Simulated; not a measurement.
## Al2O3 (R-3c):Au_Al, thermodynamic levels from a 80-atom cell

Aim: at which Fermi levels does Au_Al in Al2O3 (R-3c) change its charge? The model is a cell of 80 host atoms with 1 Al taken out and 1 Au put in.

Method: place-levels on PBEsol runs: charge-transition levels and formation energies with image-charge correction and potential alignment at the atomic sites; PAW set soft_1.

**Measured values to reproduce.**

“Multi-petahertz electron interference in Cr:Al2O3 solid-state material” (2018, pmc:5906618) quotes from earlier work for Al2O3, alpha (corundum) (high-purity reference sample): band gap (optical band gap of host from absorption) 8.7 eV [literature value quoted for a high-purity sample; optical absorption edge, temperature …].

### Step 1. Set-up

The cell holds 80 atoms: 31 Al, 1 Au and 48 O. Cell: a = 10.278 Å, b = 10.278 Å, c = 10.278 Å, α = 55.3°, β = 55.3°, γ = 55.3°. It derives from Al2O3 (space group R-3c). Nearest the centre at fractional (0.426, 0.426, 0.426): Au2 at 0.00 Å, O49 at 1.86 Å, O20 at 1.86 Å, O26 at 1.86 Å, O47 at 1.97 Å, O25 at 1.97 Å, O18 at 1.97 Å, Al1 at 2.66 Å.

Screening for the image-charge correction: ε∞ = (3.29, 3.29, 3.26), ε0 = (9.66, 9.66, 11.75), from a response run on this crystal (DFPT, PBEsol) at that run's own cell.

The cell's shortest repeat is 9.5 Å.

### Step 2. What was run first

Levels follow from differences of total energies between charge states, each relaxed by itself.

Random displacements of about 0.05 Å break the site symmetry at the start, so that the relaxation can reach a distorted minimum if there is one. Forces are taken at one point at (¼, ¼, ¼). The cell holds 2 electrons more than the neutral one, with a uniform background that keeps it neutral on the whole.

The sampling was tested on the host first: at the k-points planned (1x1x1 shifted 0.25 0.25 0.25) its energy lies 0.004 eV an atom from the dense-mesh value, under the bound of 0.02 eV set for this test; that bounds the host's error, not the defect's.

One of the inputs; charge, spin and start change from state to state.

Input file qm2.relax_smeared/input.yaml:

```yaml
crystal:
  lattice:
    - [4.77330533, 2.75586912, 8.67524507]
    - [-4.77330533, 2.75586912, 8.67524507]
    - [0.0, -5.51173823, 8.67524507]
  atoms:
    - { symbol: Al, position: [0.3239766, 0.3239766, 0.3239766] }
    - { symbol: Au, position: [0.4260234, 0.4260234, 0.4260234] }
[... 8 atom lines left out ...]
    - { symbol: Al, position: [0.3239766, 0.3239766, 0.8239766] }
[... 4 atom lines left out ...]
    - { symbol: O, position: [0.47208415, 0.125, 0.77791585] }
[... 1 atom line left out ...]
    - { symbol: O, position: [0.375, 0.22208415, 0.52791585] }
[... 1 atom line left out ...]
    - { symbol: O, position: [0.27791585, 0.47208415, 0.625] }
    - { symbol: Al, position: [0.3239766, 0.8239766, 0.3239766] }
[... 3 atom lines left out ...]
    - { symbol: O, position: [0.22208415, 0.52791585, 0.375] }
    - { symbol: O, position: [0.47208415, 0.625, 0.27791585] }
[... 2 atom lines left out ...]
    - { symbol: O, position: [0.125, 0.77791585, 0.47208415] }
[... 3 atom lines left out ...]
    - { symbol: Al, position: [0.0739766, 0.5739766, 0.5739766] }
[... 4 atom lines left out ...]
    - { symbol: O, position: [0.375, 0.72208415, 0.52791585] }
[... 2 atom lines left out ...]
    - { symbol: Al, position: [0.8239766, 0.3239766, 0.3239766] }
[... 5 atom lines left out ...]
    - { symbol: O, position: [0.52791585, 0.375, 0.22208415] }
[... 1 atom line left out ...]
    - { symbol: O, position: [0.625, 0.27791585, 0.47208415] }
    - { symbol: O, position: [0.77791585, 0.47208415, 0.125] }
[... 2 atom lines left out ...]
    - { symbol: Al, position: [0.5739766, 0.0739766, 0.5739766] }
[... 3 atom lines left out ...]
    - { symbol: O, position: [0.52791585, 0.375, 0.72208415] }
[... 5 atom lines left out ...]
    - { symbol: Al, position: [0.5739766, 0.5739766, 0.0739766] }
[... 1 atom line left out ...]
    - { symbol: O, position: [0.72208415, 0.52791585, 0.375] }
[... 14 atom lines left out ...]
    - { symbol: O, position: [0.77791585, 0.97208415, 0.625] }
  host:
    repeats: [2, 2, 2]
    atoms:
      - { symbol: Al, position: [0.6479532, 0.6479532, 0.6479532] }
      - { symbol: Al, position: [0.8520468, 0.8520468, 0.8520468] }
      # ... 8 more atoms of the perfect host
total_charge: -2
basis:
  ecutwfc: 420
  xc_grid: 2
hamiltonian:
  xc: pbesol
  pseudopotentials: { kind: paw, paw: { folder: soft_1 }, xc_functional: pbe }
kpoints:
  mp_grid: { grid: [1, 1, 1], shift: [0.25, 0.25, 0.25] }
scf:
  occupations: { method: fermi_dirac, width: 0.01 }
  max_iter: 60
output:
  forces: true
  charged_corrections:
    epsilon: [3.29, 3.29, 3.26]
    static_epsilon: [9.66, 9.66, 11.75]
    defect_position: [0.426023, 0.426023, 0.426023]
relax:
  f_tol: 0.02
  max_steps: 80
  random_displacement: { amplitude: 0.05, seed: 2350 }
checkpoint:
  write: "../qm2.relax_smeared.run"
  compress: false
  write_wavefunctions: true
  write_every: 100000
```

On the command line:

```sh
dft run input.yaml --threads 4 --pin off --max-ram 7536MiB --backend cpu --events-out ev --progress --plain --runs-dir out
```

The relaxed structure is kept and the sampling changed to a 2×2×2 shifted mesh.

The run of this state that the levels use, under PBEsol:

Input file qm2.point/input.yaml:

```yaml
crystal:
  checkpoint: "../qm2.relax_smeared.run"
  host: checkpoint
total_charge: -2
basis:
  ecutwfc: 420
  xc_grid: 2
hamiltonian:
  xc: pbesol
  pseudopotentials: { kind: paw, paw: { folder: soft_1 }, xc_functional: pbe }
kpoints:
  mp_grid: { grid: [2, 2, 2], shift: [0.5, 0.5, 0.5] }
scf:
  occupations: { method: fermi_dirac, width: 0.01 }
  max_iter: 60
output:
  forces: true
  eigenvalues: true
  charged_corrections:
    epsilon: [3.29, 3.29, 3.26]
    static_epsilon: [9.66, 9.66, 11.75]
    defect_position: [0.426023, 0.426023, 0.426023]
  eigenstates: { localisation: true }
  populations: true
checkpoint:
  read: "../qm2.relax_smeared.run"
  write: "../qm2.point.run"
  compress: false
  write_wavefunctions: false
  write_every: 100000
```

Relaxations under PBEsol at one point at (¼, ¼, ¼); times on 4 threads of Arm Neoverse V1, shared host:

```tsv
charge	moment (μB)	occupations	outcome	steps	largest displacement against the far atoms (Å)	time
−2	0	fixed	not converged	-	-	36 s
−2	0	fermi-dirac	converged	8	0.71	91 s
−1	1	fixed	converged	10	0.36	3.5 min
0	0	fixed	converged	9	0.30	1.8 min
0	2	fixed	converged	6	0.24	1.9 min
+1	1	fixed	converged	12	0.24	4.1 min
+1	3	fixed	converged	9	0.24	3.6 min
−2	2	fixed	converged	17	0.43	5 min
```

Single points under PBEsol at a 2×2×2 shifted mesh; times on 4 threads of Arm Neoverse V1, shared host:

```tsv
charge	moment (μB)	occupations	outcome	time
−2	0	fermi-dirac	converged	61 s
−1	1	fermi-dirac	converged	2.4 min
0	0	fermi-dirac	converged	65 s
0	2	fermi-dirac	converged	2.7 min
+1	1	fermi-dirac	converged	2.4 min
+1	3	fermi-dirac	converged	2.8 min
−2	2	fermi-dirac	converged	2.5 min
```

Distances (Å) from Au2 to the nearest atoms after relaxation with PBEsol:

```tsv
charge	moment (μB)	1.	2.	3.	4.	5.	6.
−2	0	O 2.07	O 2.07	O 2.07	O 2.68	O 2.68	O 2.68
−2	2	O 2.08	O 2.11	O 2.13	O 2.34	O 2.47	O 2.49
−1	1	O 2.04	O 2.08	O 2.09	O 2.25	O 2.39	O 2.41
0	0	O 1.95	O 2.01	O 2.10	O 2.11	O 2.26	O 2.26
0	2	O 2.06	O 2.06	O 2.06	O 2.18	O 2.18	O 2.18
+1	1	O 1.99	O 1.99	O 2.03	O 2.03	O 2.11	O 2.18
+1	3	O 2.04	O 2.04	O 2.05	O 2.20	O 2.20	O 2.20
```

### Step 3. Placing the levels, PBEsol

A charged cell interacts with its images and the background, and its potential has another zero than the host's. place-levels removes the first by a point-charge model, screened by the static dielectric constant since the ions have relaxed around the charge, and the second by comparing potentials at atoms far from the defect.

The host is a run of the defect-free crystal in the same cutoffs, grids and k-points, so that basis and sampling errors cancel in part in the differences. The host is run in a cell of 10 atoms on a matching mesh. Its band edges are searched through the zone by a band path, so the gap is smaller than, or equal to, that on the mesh. Chemical potentials are energies per atom of Al (fcc) and Au (fcc), run with the same functional and cutoff.

Input file levels.point.yaml:

```yaml
host:
  run: host.point.run
states: [qm2.point.run, qm1_M1.point.run, q0.point.run, q0_M2.point.run, qp1_M1.point.run, qp1_M3.point.run, qm2_M2.point.run]
geometry_from:
  qm2.point.run: qm2.relax_smeared.run
  qm1_M1.point.run: qm1_M1.relax.run
  q0.point.run: q0.relax.run
  q0_M2.point.run: q0_M2.relax.run
  qp1_M1.point.run: qp1_M1.relax.run
  qp1_M3.point.run: qp1_M3.relax.run
  qm2_M2.point.run: qm2_M2.relax.run
  host.point.run: host.relax.run
chemical_potentials:
  Al:
    energy: -524.554572
    dataset: <sha256 of the dataset>
  Au:
    energy: -13008.841275
    dataset: "<sha256 of the dataset>"
epsilon: [3.29, 3.29, 3.26]
static_epsilon: [9.66, 9.66, 11.75]
vertical:
  - { from: qm2.point.run, to: qm2.point_neutral.run }
  - { from: qm1_M1.point.run, to: qm1_M1.point_neutral.run }
  - { from: qp1_M1.point.run, to: qp1_M1.point_neutral.run }
  - { from: qp1_M3.point.run, to: qp1_M3.point_neutral.run }
  - { from: qm2_M2.point.run, to: qm2_M2.point_neutral.run }
```

On the command line:

```sh
dft place-levels levels.point.yaml -- --threads 4 --pin off --max-ram 7536MiB
```

Numbers of over 12 decimals in the logs are rounded to 6 here.

The log of the run:

```text
[... repeated set-up lines and file paths are left out, and long positions are rounded to six places ...]
(+1/0) 1.797 eV above the valence edge, 4.242 eV under the conduction edge
(0/-1) 2.827 eV above the valence edge, 3.211 eV under the conduction edge
(-1/-2) 3.226 eV above the valence edge, 2.812 eV under the conduction edge
formation energy of charge +1: +8.649 eV with the Fermi level at the valence edge
formation energy of charge 0: +10.446 eV with the Fermi level at the valence edge
formation energy of charge -1: +13.273 eV with the Fermi level at the valence edge
formation energy of charge -2: +16.499 eV with the Fermi level at the valence edge
vertical -2 to 0: no energy, since no alignment is typed
  the change from vertical[0].from (qm2.point.run) to vertical[0].to (qm2.point_neutral.run): by its potential at epsilon [3.29, 3.29, 3.26] it stands at 0.459 0.459 0.458, with an rms radius of about 2.6 Å (1.5 1.5 1.5 Å across the planes of the cell's [...]
vertical -1 to 0: no energy, since no alignment is typed
  the change from vertical[1].from (qm1_M1.point.run) to vertical[1].to (qm1_M1.point_neutral.run): by its potential at epsilon [3.29, 3.29, 3.26] it stands at 0.436 0.438 0.436, with an rms radius of about 2.4 Å (1.4 1.3 1.4 Å across the planes of the cell's [...]
vertical +1 to 0: no energy, since no alignment is typed
  the change from vertical[2].from (qp1_M1.point.run) to vertical[2].to (qp1_M1.point_neutral.run): by its potential at epsilon [3.29, 3.29, 3.26] it stands at 0.423 0.424 0.421, with an rms radius of about 2.1 Å (1.2 1.0 1.4 Å across the planes of the cell's [...]
vertical +1 to 0: no energy, since no alignment is typed
  the change from vertical[3].from (qp1_M3.point.run) to vertical[3].to (qp1_M3.point_neutral.run): by its potential at epsilon [3.29, 3.29, 3.26] it stands at 0.402 0.411 0.436, with an rms radius of about 3.6 Å (2.0 2.0 2.3 Å across the planes of the cell's [...]
vertical -2 to 0: no energy, since no alignment is typed
  the change from vertical[4].from (qm2_M2.point.run) to vertical[4].to (qm2_M2.point_neutral.run): by its potential at epsilon [3.29, 3.29, 3.26] it stands at 0.454 0.445 0.439, with an rms radius of about 2.6 Å (1.5 1.5 1.5 Å across the planes of the cell's [...]
  edges by pbesol, gap 6.038 eV; the host is sampled to repeats of 19.09 Å
  the defect's cells are sampled to repeats of 19.09 Å, like sampling
  charge +1: -56314.3061 eV with its correction of +0.594 eV, at epsilon [9.66, 9.66, 11.75], aligned at sites: +0.3657 eV, mean over 29 atomic sites at or beyond 4.77 Å from the defect at [0.4260, 0.4260, 0.4260], with +0.000000 for the charge's moments and [...]
  charge 0: +0.000 eV for its dipole among its images, +0.000 omitted
[...]
of states[1] (qm1_M1.point.run): it parts from the run at its places by a charge that spreads by about 1.4 Å along one vector (1.4 Å or more is wide), by its potential at epsilon [3.29, 3.29, 3.26], taken for that of held ions (one typed too small widens [...]
  of states[0] (qm2.point.run): it parts from the run at its places by a charge that spreads by about 1.5 Å along one vector (1.4 Å or more is wide), by its potential at epsilon [3.29, 3.29, 3.26], taken for that of held ions (one typed too small widens it), [...]
  of states[5] (qp1_M3.point.run): it parts from the run at its places by a charge that spreads by about 2.3 Å along one vector (1.4 Å or more is wide), by its potential at epsilon [3.29, 3.29, 3.26], taken for that of held ions (one typed too small widens [...]
  of states[2] (q0.point.run): its alignment with the host at atomic sites is doubtful: the mean over the far sites moves by -0.0511 eV from their farther parts to their nearer, more than 0.05 eV. [...]
  of states[6] (qm2_M2.point.run): it parts from the run at its places by a charge that spreads by about 1.5 Å along one vector (1.4 Å or more is wide), by its potential at epsilon [3.29, 3.29, 3.26], taken for that of held ions (one typed too small widens [...]
  of vertical[0].from (qm2.point.run): its displacements don't fall off away from the defect: farther atoms stand 0.015 Å off the host's places. [...]
  vertical[0].to (qm2.point_neutral.run): levels filled in part (TS 0.010 eV): its energy is of no whole electron's
  of vertical[0].to (qm2.point_neutral.run): its displacements don't fall off away from the defect: farther atoms stand 0.015 Å off the host's places. [...]
  of vertical[1].from (qm1_M1.point.run): its displacements don't fall off away from the defect: farther atoms stand 0.014 Å off the host's places. [...]
  vertical[1].to (qm1_M1.point_neutral.run): levels filled in part (TS 0.011 eV): its energy is of no whole electron's
  of vertical[1].to (qm1_M1.point_neutral.run): its displacements don't fall off away from the defect: farther atoms stand 0.014 Å off the host's places. [...]
  of vertical[2].from (qp1_M1.point.run): its displacements don't fall off away from the defect: farther atoms stand 0.01 Å off the host's places. [...]
  vertical[2].to (qp1_M1.point_neutral.run): levels filled in part (TS 0.011 eV): its energy is of no whole electron's
  of vertical[2].to (qp1_M1.point_neutral.run): its displacements don't fall off away from the defect: farther atoms stand 0.01 Å off the host's places. [...]
  vertical[3].from (qp1_M3.point.run): levels filled in part (TS 0.004 eV): its energy is of no whole electron's
  of vertical[3].from (qp1_M3.point.run): its displacements don't fall off away from the defect: farther atoms stand 0.01 Å off the host's places. [...]
  vertical[3].to (qp1_M3.point_neutral.run): levels filled in part (TS 0.019 eV): its energy is of no whole electron's
  of vertical[3].to (qp1_M3.point_neutral.run): its displacements don't fall off away from the defect: farther atoms stand 0.01 Å off the host's places. [...]
  of vertical[4].from (qm2_M2.point.run): its displacements don't fall off away from the defect: farther atoms stand 0.015 Å off the host's places. [...]
  vertical[4].to (qm2_M2.point_neutral.run): levels filled in part (TS 0.010 eV): its energy is of no whole electron's
  of vertical[4].to (qm2_M2.point_neutral.run): its displacements don't fall off away from the defect: farther atoms stand 0.015 Å off the host's places. [...]
```

Elapsed: 0.88 s, on 4 threads of Arm Neoverse V1, shared host.

Levels between the charges placed, in eV above the valence top:

```tsv
	gap (eV)	(+1/0)	(0/−1)	(−1/−2)
PBEsol	6.04	1.80	2.83	3.23
```

Corrections by state:

```tsv
charge	moment (μB)	image terms and alignment (eV)	band filling (eV)	ε used	over the lowest of its charge, as the program ranks them, band filling apart (eV)
+1	1.0	0.594	-	principal values (9.66, 9.66, 11.75)	0.000
0	2.0	0.000	-	-	0.000
−1	1.0	-0.123	-	principal values (9.66, 9.66, 11.75)	0.000
−2	0.0	0.206	-	principal values (9.66, 9.66, 11.75)	0.000
+1	3.0	0.544	-	principal values (9.66, 9.66, 11.75)	1.960
0	0.0	0.000	-	-	0.207
−2	2.0	0.202	-	principal values (9.66, 9.66, 11.75)	3.773
```

The charged structures listed were also run neutral, and place-levels reads from each pair, by the potential or the spins, how wide the charge is by which they differ; that can be the carrier of either run.

```tsv
charge	rms radius (Å)	spread where it is widest against the cell (Å)	wide from (Å)	reading
+1	2.1	1.42	1.36	wide
−1	2.4	1.37	1.36	wide
−2	2.6	1.52	1.36	wide
```

The neutral runs of these pairs need not share the spin of the lowest neutral state, and very wide values only mean spread over the cell.

From the program's caveats on the states, each cut to its opening words:

- charge +1 (1 μB), −1 (1 μB): it parts from the run at its places by a charge that spreads by about 1.4 Å along one vector (1.4 Å or more is wide), by its potential at epsilon [3.29, 3.29, [...]
- charge +1 (1 μB), +1 (3 μB): its displacements don't fall off away from the defect: farther atoms stand 0.01 Å off the host's places
- charge 0 (2 μB): its alignment with the host at atomic sites is doubtful: the mean over the far sites moves by -0.0514 eV from their farther parts to their nearer, more than [...]
- charge −1 (1 μB): its alignment with the host at atomic sites is doubtful: the mean over the far sites moves by -0.0738 eV from their farther parts to their nearer, more than [...]
- charge −1 (1 μB), 0: its displacements don't fall off away from the defect: farther atoms stand 0.014 Å off the host's places
- charge −2, −2 (2 μB): it parts from the run at its places by a charge that spreads by about 1.5 Å along one vector (1.4 Å or more is wide), by its potential at epsilon [3.29, 3.29, [...]
- charge −2: its alignment with the host at atomic sites is doubtful: the mean over the far sites moves by -0.0872 eV from their farther parts to their nearer, more than [...]
- charge −2, −2 (2 μB): its displacements don't fall off away from the defect: farther atoms stand 0.015 Å off the host's places
- charge +1 (3 μB): it parts from the run at its places by a charge that spreads by about 2.3 Å along one vector (1.4 Å or more is wide), by its potential at epsilon [3.29, 3.29, [...]
- charge +1 (3 μB): its moments are held at its close (magnetization.spin_locking), by a field of 0.820 eV a Bohr magneton, and its energy and levels are of the state that this [...]
- charge 0: its alignment with the host at atomic sites is doubtful: the mean over the far sites moves by -0.0511 eV from their farther parts to their nearer, more than [...]
- charge −2 (2 μB): its alignment with the host at atomic sites is doubtful: the mean over the far sites moves by -0.0794 eV from their farther parts to their nearer, more than [...]
- charge −2 (2 μB): the host's ions (past the first shell or, of a walk that freed a part, those that it held) aren't shown at rest: they stand up to 0.115 Å off their sites, 0.36 [...]
- charge −2 (2 μB): its moments are held at its close (magnetization.spin_locking), by a field of 1.772 eV a Bohr magneton, and its energy and levels are of the state that this [...]

Chemical potentials of the elements' reference phases, run alike. Formation energy by charge state (elemental references; gap 6.04 eV):

```tsv
charge	at valence top (eV)	at conduction bottom (eV)	correction included (eV)
+1	8.65	14.69	0.59
0	10.45	10.45	0.00
−1	13.27	7.24	-0.12
−2	16.50	4.42	0.21
```

| Fermi level (eV) | lowest formation energy (eV) |
| --- | --- |
| 0.00 | 8.65 |
| 0.55 | 9.20 |
| 1.10 | 9.75 |
| 1.65 | 10.29 |
| 2.19 | 10.45 |
| 2.74 | 10.45 |
| 3.30 | 9.91 |
| 3.84 | 8.81 |
| 4.39 | 7.71 |
| 4.94 | 6.62 |
| 5.49 | 5.52 |
| 6.04 | 4.42 |

### Step 4. Results

```json
{"gap of the host": "6.04 eV (PBEsol)", "level (plus 1/0)": "1.80 eV above the valence top", "level (0/minus 1)": "2.83 eV above the valence top", "level (minus 1/minus 2)": "3.23 eV above the valence top", "lowest of the charges placed, just above the valence top (0.02 eV)": "+1", "lowest of the charges placed, just below the conduction bottom (0.02 eV)": "−2", "lowest formation energy at mid-gap of the charges run, elemental references": "10.25 eV"}
```

Of the charges placed (−2, −1, 0 and +1), the lowest changes at 1.80 eV (+1/0), 2.83 eV (0/−1) and 3.23 eV (−1/−2) above the valence top, in a gap of 6.04 eV. Charges above +1 and below −2 were not placed, so these runs say nothing of levels that involve them. States placed: +1 at 1 μB and 3 μB; 0 at 2 μB and 0 μB; −1 at 1 μB; −2 at 0 μB and 2 μB. Other spin states or structures, where not listed, weren't placed. Au is taken at its element; compounds, which aren't counted here, bound the chemical potentials and would shift these formation energies. The program doubts the alignment of potentials for at least one state, a sign that the cell is small. Limits: PBEsol makes the gap too small and tends to spread out bound carriers; where a gas molecule sets a chemical potential or the host's formation energy, its binding is uncorrected; spin–orbit coupling, which can matter with heavy atoms, is left out; force components of up to 0.56 eV/Å remain in a run at the final settings.

Calculation against experiment:

| quantity | measured | PBEsol |
| --- | --- | --- |
| band gap (least gap of the host; the measured gap is an optical one, which needn't be the least gap) (eV) | 8.7 | 6.04 (-2.66 eV) |

Measured values from pmc:5906618 (2018).

Verdict: The band gap is off by -2.66 eV: a clear miss. Local and semilocal functionals usually give gaps below the measured ones. An optical gap can lie under the band gap by the exciton's binding. Zero-point and thermal motion shift the measured gap.

[Logs are printed without paths, hosts, clocks, repeated set-up lines and the standing remarks that a program may print on its own settings, such as how far it seeks lower states.]

[Hosts, paths, dates, database ids (printed as entryN), source tags and the programs' standing remarks are cut or masked in the printed files.]

[Where a table of states has a column of steps, it counts the stored structures, which are thinned; the runs took as many ionic steps or more.]

[A defect's name tells the site on which it was built; relaxed atoms can leave that site.]

[For some hosts the program warned that the k-mesh of the response run may be too coarse for force constants and the static dielectric constant; such warnings are not shown here.]
